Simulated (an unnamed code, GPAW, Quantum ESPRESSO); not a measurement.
# GaN: valence-band photoemission, part 2 of 9

What would valence photoemission of GaN look like, and what sets its shape?

unnamed code, Quantum ESPRESSO 7.5 and GPAW 26.7.0; DFT, PBEsol, plane-wave PAW, default files, scalar-relativistic (the session's first sound run).

So far: Set-up; The base run.

## Step 2: The base run (continued)

Table of broadened DOS, unweighted empty DOS by E, zero at the valence-band maximum; read off at these points:

```
E (eV)  broadened DOS, unweighted empty DOS (states/eV/cell)
  1.00                                                4.4e-6
  1.50                                                6.7e-4
  2.00                                               0.00808
  2.50                                                0.0243
  3.00                                                0.0559
  3.50                                                 0.156
  4.00                                                 0.324
  4.50                                                 0.611
  5.00                                                 0.814
  5.33                                                 0.835
  5.50                                                 0.828
  6.00                                                 0.760
  6.50                                                 0.450
  7.00                                                 0.656
  7.50                                                  1.58
  8.00                                                  1.06
  8.50                                                 0.466
  9.00                                                 0.221
  9.50                                                 0.772
 10.00                                                  1.66
 10.13                                                  1.72
 10.50                                                  1.50
 11.00                                                  1.22
 11.50                                                  1.08
 12.00                                                 0.974
```

Valence density in the ac plane of a cell with a along [110], b along [-110] and c along [001] of the cube at fractional y = 0.000, with atoms of Ga and N within 0.2 Å of it. It is the smooth field of the valence electrons, not physical close to the nuclei.

Values in e/Å³, 7 rows by 16 columns, each cell a mean:
```
12  2  1  1  1  1  1  7 12  2  1  1  1  1  1  7
 0  0  1  3  3  2  1  0  0  0  1  3  3  2  1  0
 0  0  1  2  2  1  0  0  0  0  1  2  2  1  0  0
 0  0  0  0  0  0  0  0  0  0  0  0  0  0  0  0
 0  0  0  0  0  0  0  0  0  0  0  0  0  0  0  0
 1  0  0  0  0  0  0  0  1  0  0  0  0  0  0  0
22  4  0  0  0  0  1 13 22  4  0  0  0  0  1 13
```
Columns run along a (6.4 Å), rows up along c (4.5 Å), edges of the conventional cell, whose origin can differ from the input's. Atoms in or near the plane, at fractional coordinates: Ga at (0.50, 0.00), Ga at (0.00, 0.00), N at (0.75, 0.75), N at (0.25, 0.75).

Electrostatic potential energy in the ac plane of a cell with a along [110], b along [-110] and c along [001] of the cube at fractional y = 0.000, with atoms of Ga and N within 0.2 Å of it. With pseudopotentials it is smooth inside the atoms' cores, unlike the true potential.

Ten even steps from '0' (-40 eV) to '9' (14 eV), each cell a mean:
```
556888755556888755
567524765567524765
887200588887200588
998301699998301699
999866999999866999
999999999999999999
999999999999999999
999999999999999999
999999999999999999
678999986678999986
557999865557999865
556899755556899755
```
Columns run along a (6.4 Å; values clipped at the 3rd and 97th percentile), rows up along c (4.5 Å), edges of the conventional cell, whose origin can differ from the input's. Atoms in or near the plane, at fractional coordinates: Ga at (0.50, 0.00), Ga at (0.00, 0.00), N at (0.75, 0.75), N at (0.25, 0.75).

ELF in the ac plane of a cell with a along [110], b along [-110] and c along [001] of the cube at fractional y = 0.000, with atoms of Ga and N within 0.2 Å of it. It is the smooth field of the valence electrons, not physical close to the nuclei.

Ten even steps from '0' (0.02) to '9' (0.79), each cell a mean:
```
013798520013798520
126989941126989941
249836962249836962
148857962148857962
026999740026999740
002576410002576410
000122100000122100
000000000000000000
110000011110000011
221000122221000122
012111221012111221
102344210102344210
```
Columns run along a (6.4 Å), rows up along c (4.5 Å), edges of the conventional cell, whose origin can differ from the input's. Atoms in or near the plane, at fractional coordinates: Ga at (0.50, 0.00), Ga at (0.00, 0.00), N at (0.75, 0.75), N at (0.25, 0.75).

Recipe: projected DOS times atomic cross section and asymmetry factor (linear light, 54.7° from the polarisation), occupied states only, Fermi edge at 20 K, a Lorentzian width of 0.1 eV growing by 0.08 eV per eV of binding energy, and a resolution of 0.6 eV. Curves are cut 10 eV under the photon energy, above any shell that the free atom's threshold puts out of reach, or at the lower edge of the window: 10.7 eV at 21.2 eV, 17.4 eV at 40.8 eV, 17.4 eV at 900 eV, 17.4 eV at 1486.7 eV and 17.4 eV at 5414.7 eV. Matrix elements of the solid and inelastic losses aren't modelled, nor non-dipole terms, which matter above 3 keV.

How the area divides among the shells (%):

```
shell  21.2 eV  40.8 eV  900 eV  1486.7 eV  5414.7 eV
Ga 4s      0.0      0.5     1.4        3.0       19.5
Ga 4p      2.5      0.5     1.1        1.9        5.5
Ga 3d      0.0     37.6    93.0       89.5       63.7
 N 2s      0.0      6.9     3.6        4.9       10.9
 N 2p     97.5     54.4     0.9        0.7        0.4
```

At this level the gap is 1.66 eV on the path.

## Step 3: With spin–orbit coupling

This step: DFT, PBEsol, plane-wave PAW, default files, with spin-orbit coupling (unnamed code).

Spin–orbit coupling splits and shifts levels of heavy atoms, so the bands are solved again with spinors.

input.yaml reads:

```yaml
crystal:
  lattice:
    - [0.0, 2.2535006075, 2.2535006075]
    - [2.2535006075, 0.0, 2.2535006075]
    - [2.2535006075, 2.2535006075, 0.0]
  atoms:
    - { symbol: Ga, position: [0.0, 0.0, 0.0] }
    - { symbol: "N", position: [0.25, 0.25, 0.25] }
kpoints:
  mp_grid: { grid: [10, 10, 10] }
  band_path:
    path:
      - [[0.0, 0.0, 0.0], [-0.5, -0.5, 0.0], [-0.375, -0.375, 0.25]]
      - [[-0.375, 0.0, 0.375], [0.0, 0.0, 0.0], [0.0, 0.0, 0.5], [-0.5, -0.25, 0.25], [-0.5, -0.5, 0.0]]
    npoints: 15
scf:
  occupations: { method: fermi_dirac, width: 0.02 }
  n_extra_bands: 16
hamiltonian:
  xc: pbesol
  pseudopotentials: { kind: paw_fr }
output:
  forces: true
  stress: true
  dos:
    projected: true
    de: 0.05
    e_range: [-36, 12]
    nscf_kmesh: { grid: [18, 18, 18] }
    method: { smearing: { sigma: 0.08, scheme: gaussian } }
  fatbands: true
magnetization:
  noncollinear: true
  spin_orbit: true
```

On the command line:

```console
dft run input.yaml --threads 4 --pin off --max-ram 8192MiB --backend cpu --events-out ev --progress --plain --runs-dir out
```

Numbers of over 12 decimals in the logs are rounded to 6 here.

Output:

```text
[...]
non-collinear run that drives no moment, with spin-orbit: no starting moment large enough to seed its density (crystal.atoms[].spin), no starting occupations that ask for one, no magnetisation constraint and no magnetic field, so the semilocal B_xc is pinned to zero
Crystal: 2 atoms, lattice volume = 22.888 Å³
Basis set: ecut = 420 eV, 459 PW (Γ), exchange–correlation on 48×48×48 points (8 copies of the dense FFT grid, shifted against one another)
Bands: 34, of which v1, the nominal top of the filled ones, is band 18 counted from 1 (17 counted from 0)
Symmetry: 24 space group operations + 24 with time reversal
[...]
k-points: 47 of 1000 (time reversal used)
Projection manifold: j_resolved (fully-relativistic pseudo-atomic orbitals)
[...]
SCF iter   1: F=—  HF=-4123.459356 eV  |F-HF|=—  |Δ(HF+E_count)|=         —  Δρ=9.45e-2  dr2=1.94e0  dr2_m=0.00e0 (ungated)  ethr=3.10e-3  |M|=0.00e0 ∫|m|=0.00e0 μB  |m|>n=0.0e0 m-floor=0.0e0 τ_xc=0.0e0  β_m=0.30  ⟨swp⟩=5.8  Hψ=9371  notcnv=0  defer=154
[...]
SCF iter   7: F=-4122.911011 eV  HF=-4122.911011 eV  |F-HF|=9.91e-11  |Δ(HF+E_count)|=   3.69e-8  Δρ=4.70e-6  dr2=2.24e-9  dr2_m=0.00e0 (ungated)  ethr=5.56e-10  |M|=0.00e0 ∫|m|=0.00e0 μB  |m|>n=0.0e0 m-floor=0.0e0 τ_xc=0.0e0  ⟨swp⟩=9.4  Hψ=8370  notcnv=0
SCF 1 converged in 7 iterations: F = -4122.911011 eV  dr2 = 2.24e-9
[...]
NSCF: frozen V_eff on 92 k-points
[...]
SCF converged after 7 iterations
Magnetization: |M| = 0.0000 μB,  M = (+0.0000, +0.0000, +0.0000) μB
Absolute magnetization: 0.0000 μB (∫|m|)
  site 0: m = (+0.0000, +0.0000, +0.0000) μB, |m| = 0.0000 μB  (R = 0.81 Å)
  site 1: m = (+0.0000, +0.0000, +0.0000) μB, |m| = 0.0000 μB  (R = 0.81 Å)
Free energy (F): -4122.911011 eV
[...]
Internal energy: -4122.911011 eV  (E = F + TS)
E sigma→0 (E₀):  -4122.911011 eV
Fermi energy:    10.353309 eV
[...]
--- Stress (GPa, compression-positive) ---
       -1.130303      -0.000000      -0.000000
        0.000000      -1.130303       0.000000
       -0.000000       0.000000      -1.130303
  P = ⅓ Tr σ = -1.1303 GPa (-11.303 kbar)
--- Band table (eV; the first three rows and the last of 47) ---
  k-point 0: bands = [... 14 lower, 9.5131, 9.5131, 9.5131, 9.5131, 11.1741, 11.1741, 19.4915, 19.4915, ... 12 higher]
  k-point 1: bands = [... 14 lower, 9.3967, 9.3967, 9.4036, 9.4104, 12.0395, 12.0395, 19.1767, 19.1767, ... 12 higher]
  k-point 2: bands = [... 14 lower, 9.1281, 9.1281, 9.1384, 9.1491, 13.1108, 13.1108, 18.4224, 18.4224, ... 12 higher]
  k-point 46: bands = [... 14 lower, 5.8344, 5.8644, 5.9035, 5.9250, 15.2255, 15.2303, 17.6539, 17.6618, ... 12 higher]
```

Run time: 6.5 s. Hardware: 4 threads of INTEL XEON PLATINUM 8581C at 2.10GHz (Emerald Rapids), shared host; peak memory 0.5 GiB; 24 s of CPU time.

This step gave:

```
free energy                  : -4122.9110 eV
pressure                     : -1.130 GPa
gap on the k-mesh            : 1.661 eV
gap on the path              : 1.661 eV
least direct gap on the path : 1.661 eV
```

The electronic bands at the labelled points (eV, zero at the valence-band maximum; v1 is the highest filled band, c1 the lowest empty one):

```
          point     v4     v3     v2     v1    c1    c2
              Γ   0.00   0.00   0.00   0.00  1.66  1.66
0.47 of the way  -1.39  -1.39  -1.35  -1.35  4.43  4.43
              X  -2.76  -2.76  -2.71  -2.71  3.22  3.22
0.47 of the way  -3.34  -3.31  -2.61  -2.61  3.74  3.76
              U  -4.34  -4.29  -2.20  -2.20  4.87  4.87
      jump to K  -4.34  -4.29  -2.20  -2.20  4.87  4.87
0.47 of the way  -2.41  -2.38  -0.64  -0.62  5.40  5.42
              Γ   0.00   0.00   0.00   0.00  1.66  1.66
0.53 of the way  -0.59  -0.59  -0.58  -0.56  4.10  4.10
              L  -0.99  -0.99  -0.97  -0.97  4.55  4.55
0.47 of the way  -2.89  -2.85  -1.71  -1.67  6.38  6.39
              W  -3.77  -3.75  -3.70  -3.67  6.11  6.11
0.47 of the way  -3.35  -3.29  -3.28  -3.26  4.59  4.61
              X  -2.76  -2.76  -2.71  -2.71  3.22  3.22
```

Of the projections kept (Ga s, Ga p, Ga d, N s, N p, not projected), the largest for each band there; the rest of the weight can lie on other orbitals:

```
point        v4        v3        v2        v1         c1         c2
    Γ  N p 0.94  N p 0.94  N p 0.94  N p 0.94  Ga s 0.50  Ga s 0.50
    X  N p 0.75  N p 0.75  N p 0.76  N p 0.76  Ga p 0.66  Ga p 0.66
    U  N p 0.63  N p 0.63  N p 0.78  N p 0.78  Ga p 0.58  Ga p 0.58
    K  N p 0.63  N p 0.63  N p 0.78  N p 0.78  Ga p 0.58  Ga p 0.58
    Γ  N p 0.94  N p 0.94  N p 0.94  N p 0.94  Ga s 0.50  Ga s 0.50
    L  N p 0.86  N p 0.86  N p 0.87  N p 0.87  Ga s 0.41  Ga s 0.41
```

The electronic bands as a text plot (rows in eV, shown from -8.0 to 6.7 only):

```
    6.4 |                   +++                       +++++
    5.8 |                  +   +                     +     ++
    5.1 |                 +     +                  ++
    4.5 |     +++        +       +           ++++++          +
    3.9 |    +   ++    ++         +         +                 ++
    3.3 |   +      ++++            +      ++                   ++
    2.7 |  +                        +    +
    2.1 |++                          ++++
    1.5 |
    0.9 |
    0.3 |*                           ****
   -0.4 |****                   **************
   -1.0 |  * *               ***  ** *   *   ********
   -1.6 |   * **           ***   *  *              ****
   -2.2 |    *  ***     ***     *  *      *          ***
   -2.8 |          *****       *  *        *         *  *     ***
   -3.4 |     **       *     **  *          *         ** ******
   -4.0 |       *       ** ***                          ****
   -4.6 |        *        *     *            *
   -5.2 |         *           **              *
   -5.9 |          ** ********                          ********
   -6.5 |            **                        *     ***        *
   -7.1 |                                       *****
   -7.7 |
         Γ           X  U|K            Γ         L        W     X
```

The two runs compared:

```
                         quantity  this run  base run  difference
             gap on the path (eV)     1.661    1.6646    -0.00360
least direct gap on the path (eV)     1.661    1.6646    -0.00360
           gap on the k-mesh (eV)    1.6610    1.6646    -0.00365
```

The path shows a direct gap of 1.66 eV (valence top at Γ, conduction bottom at Γ).

## Step 4: With LDA

This step: DFT, LDA, plane-wave PAW, default files, scalar-relativistic (unnamed code).

The run is repeated with LDA on the same cell, to see how much the levels hang on the functional.

input.yaml, the sections that differ from step 3:

```yaml
scf:
  occupations: { method: fermi_dirac, width: 0.02 }
  n_extra_bands: 8
hamiltonian:
  xc: lda
  pseudopotentials: { kind: paw }
output:
  forces: true
  stress: true
  dos:
    projected: true
    de: 0.05
    e_range: [-36, 12]
    nscf_kmesh: { grid: [18, 18, 18] }
  fatbands: true
# crystal, kpoints: as in step 3
# magnetization: removed
```

Output:

```text
[...]
Crystal: 2 atoms, lattice volume = 22.888 Å³
Basis set: ecut = 420 eV, 459 PW (Γ)
Bands: 17, of which v1, the nominal top of the filled ones, is band 9 counted from 1 (8 counted from 0)
Symmetry: 24 space group operations
[...]
k-points: 47 of 1000 (time reversal used)
[...]
SCF iter   1: F=—  HF=-4082.078627 eV  |F-HF|=—  |Δ(HF+E_count)|=         —  Δρ=1.33e-2  dr2=3.88e-2  ethr=1.77e-3  ⟨swp⟩=4.9  Hψ=3973  notcnv=0  defer=2
[...]
SCF iter   6: F=-4082.067114 eV  HF=-4082.067114 eV  |F-HF|=5.76e-10  |Δ(HF+E_count)|=   1.48e-8  Δρ=4.90e-6  dr2=1.65e-9  ethr=5.56e-10  ⟨swp⟩=7.1  Hψ=3143  notcnv=0
SCF 1 converged in 6 iterations: F = -4082.067114 eV  dr2 = 1.65e-9
[...]
SCF converged after 6 iterations
Free energy (F): -4082.067114 eV
[...]
Internal energy: -4082.067114 eV  (E = F + TS)
E sigma→0 (E₀):  -4082.067114 eV
Fermi energy:    10.157218 eV
[...]
--- Stress (GPa, compression-positive) ---
       -6.485318      -0.000000      -0.000000
       -0.000000      -6.485318       0.000000
       -0.000000       0.000000      -6.485318
  P = ⅓ Tr σ = -6.4853 GPa (-64.853 kbar)
--- Band table (eV; the first three rows and the last of 47) ---
  k-point 0: bands = [... 5 lower, -3.9908, 9.2798, 9.2798, 9.2798, 11.0121, 19.3981, 19.3981, 19.3981, ... 4 higher]
  k-point 1: bands = [... 5 lower, -3.9921, 8.1860, 9.1724, 9.1724, 11.8525, 18.8983, 19.5617, 19.5617, ... 4 higher]
  k-point 2: bands = [... 5 lower, -3.9910, 6.3673, 8.9060, 8.9060, 12.9034, 18.1283, 19.8277, 19.8277, ... 4 higher]
  k-point 46: bands = [... 5 lower, -1.8489, 3.4438, 5.6458, 5.6716, 15.0113, 17.3114, 19.8734, 20.2713, ... 4 higher]
```

The job ended after 1.5 s (4 threads; peak memory 0.38 GiB; 5.2 s of CPU time).

Numbers from this step:

```
free energy                  : -4082.0671 eV
Fermi energy                 : 10.16 eV
pressure                     : -6.485 GPa
gap on the k-mesh            : 1.732 eV
gap on the path              : 1.732 eV
least direct gap on the path : 1.732 eV
```

The electronic bands at the labelled points (eV, zero at the valence-band maximum; v1 is the highest filled band, c1 the lowest empty one):

```
          point      v4     v3     v2     v1    c1
              Γ  -13.27   0.00   0.00   0.00  1.73
0.47 of the way  -13.12  -3.17  -1.36  -1.36  4.46
              X  -11.39  -6.21  -2.73  -2.73  3.26
0.47 of the way  -11.32  -6.13  -3.31  -2.61  3.78
              U  -11.23  -5.95  -4.30  -2.20  4.89
      jump to K  -11.23  -5.95  -4.30  -2.20  4.89
0.47 of the way  -12.74  -4.47  -2.39  -0.63  5.41
              Γ  -13.27   0.00   0.00   0.00  1.73
0.53 of the way  -13.11  -4.18  -0.58  -0.58  4.11
              L  -11.87  -7.12  -0.98  -0.98  4.53
0.47 of the way  -11.58  -6.57  -2.87  -1.69  6.34
              W  -11.10  -5.78  -3.74  -3.69  6.12
0.47 of the way  -11.23  -6.01  -3.30  -3.27  4.63
              X  -11.39  -6.21  -2.73  -2.73  3.26
```

Of the projections kept (Ga s, Ga p, Ga d, N s, N p, not projected), the largest for each band there; the rest of the weight can lie on other orbitals:

```
point         v4        v3        v2        v1         c1
    Γ  Ga d 1.00  N p 0.94  N p 0.94  N p 0.94  Ga s 0.50
    X  Ga d 0.40  N p 0.57  N p 0.75  N p 0.75  Ga p 0.66
    U  Ga d 0.44  N p 0.55  N p 0.63  N p 0.78  Ga p 0.58
    K  Ga d 0.44  N p 0.55  N p 0.63  N p 0.78  Ga p 0.58
    Γ  Ga d 1.00  N p 0.94  N p 0.94  N p 0.94  Ga s 0.50
    L  Ga d 0.53  N p 0.51  N p 0.87  N p 0.87  Ga s 0.41
```

The electronic bands as a text plot (rows in eV, shown from -8.0 to 6.6 only):

```
    6.3 |                   +++                       +++++
    5.7 |                  +   +                     +     ++
    5.1 |                 +     +                  ++
    4.5 |     +++        +       +           ++++++          +
    3.9 |    +   ++    ++         +        ++                 ++
    3.3 |   +      ++++            +      +                     +
    2.7 |  +                        ++   +
    2.1 |++                           +++
    1.5 |
    0.8 |
    0.2 |*                          *****
   -0.4 |****                   **************
   -1.0 |  * *               ***  *  *   *    *******
   -1.6 |   * **           **    *  *              ***
   -2.2 |    *  ***     ***     *  *      *          ***
   -2.8 |          *****       *  *        *            *     ***
   -3.4 |     **       *     **  *          *         ** *****
   -4.0 |       *       ** **                           ***
   -4.6 |        *        *     *            *
   -5.3 |         *           **              *
   -5.9 |          **  *******                          ********
   -6.5 |            **                        *     ***        *
   -7.1 |                                       *****
   -7.7 |
         Γ           X  U|K            Γ         L        W     X
```

The two runs compared:

```
                         quantity  this run  base run  difference
             gap on the path (eV)    1.7323    1.6646      0.0677
least direct gap on the path (eV)    1.7323    1.6646      0.0677
           gap on the k-mesh (eV)    1.7323    1.6646      0.0677
```

One result that differs is the gap on the path, 1.73 eV against 1.66 eV.

At this level the gap is 1.73 eV on the path.

(Part 2 of 9 ends here.)

[Logs are printed without paths, hosts, clocks, repeated set-up lines and the standing remarks that a program may print on its own settings, such as how far it seeks lower states.]

[Hosts, paths, dates, database ids (printed as entryN), source tags and the programs' standing remarks are cut or masked in the printed files.]

[Maps of the electrostatic potential energy from the unnamed code leave out the sawtooth potential of an applied field or a dipole correction, so their vacuum need not be flat; work functions include it.]

[Peak lists hold at most the 14 tallest peaks of each spectrum; further lines can be left out.]
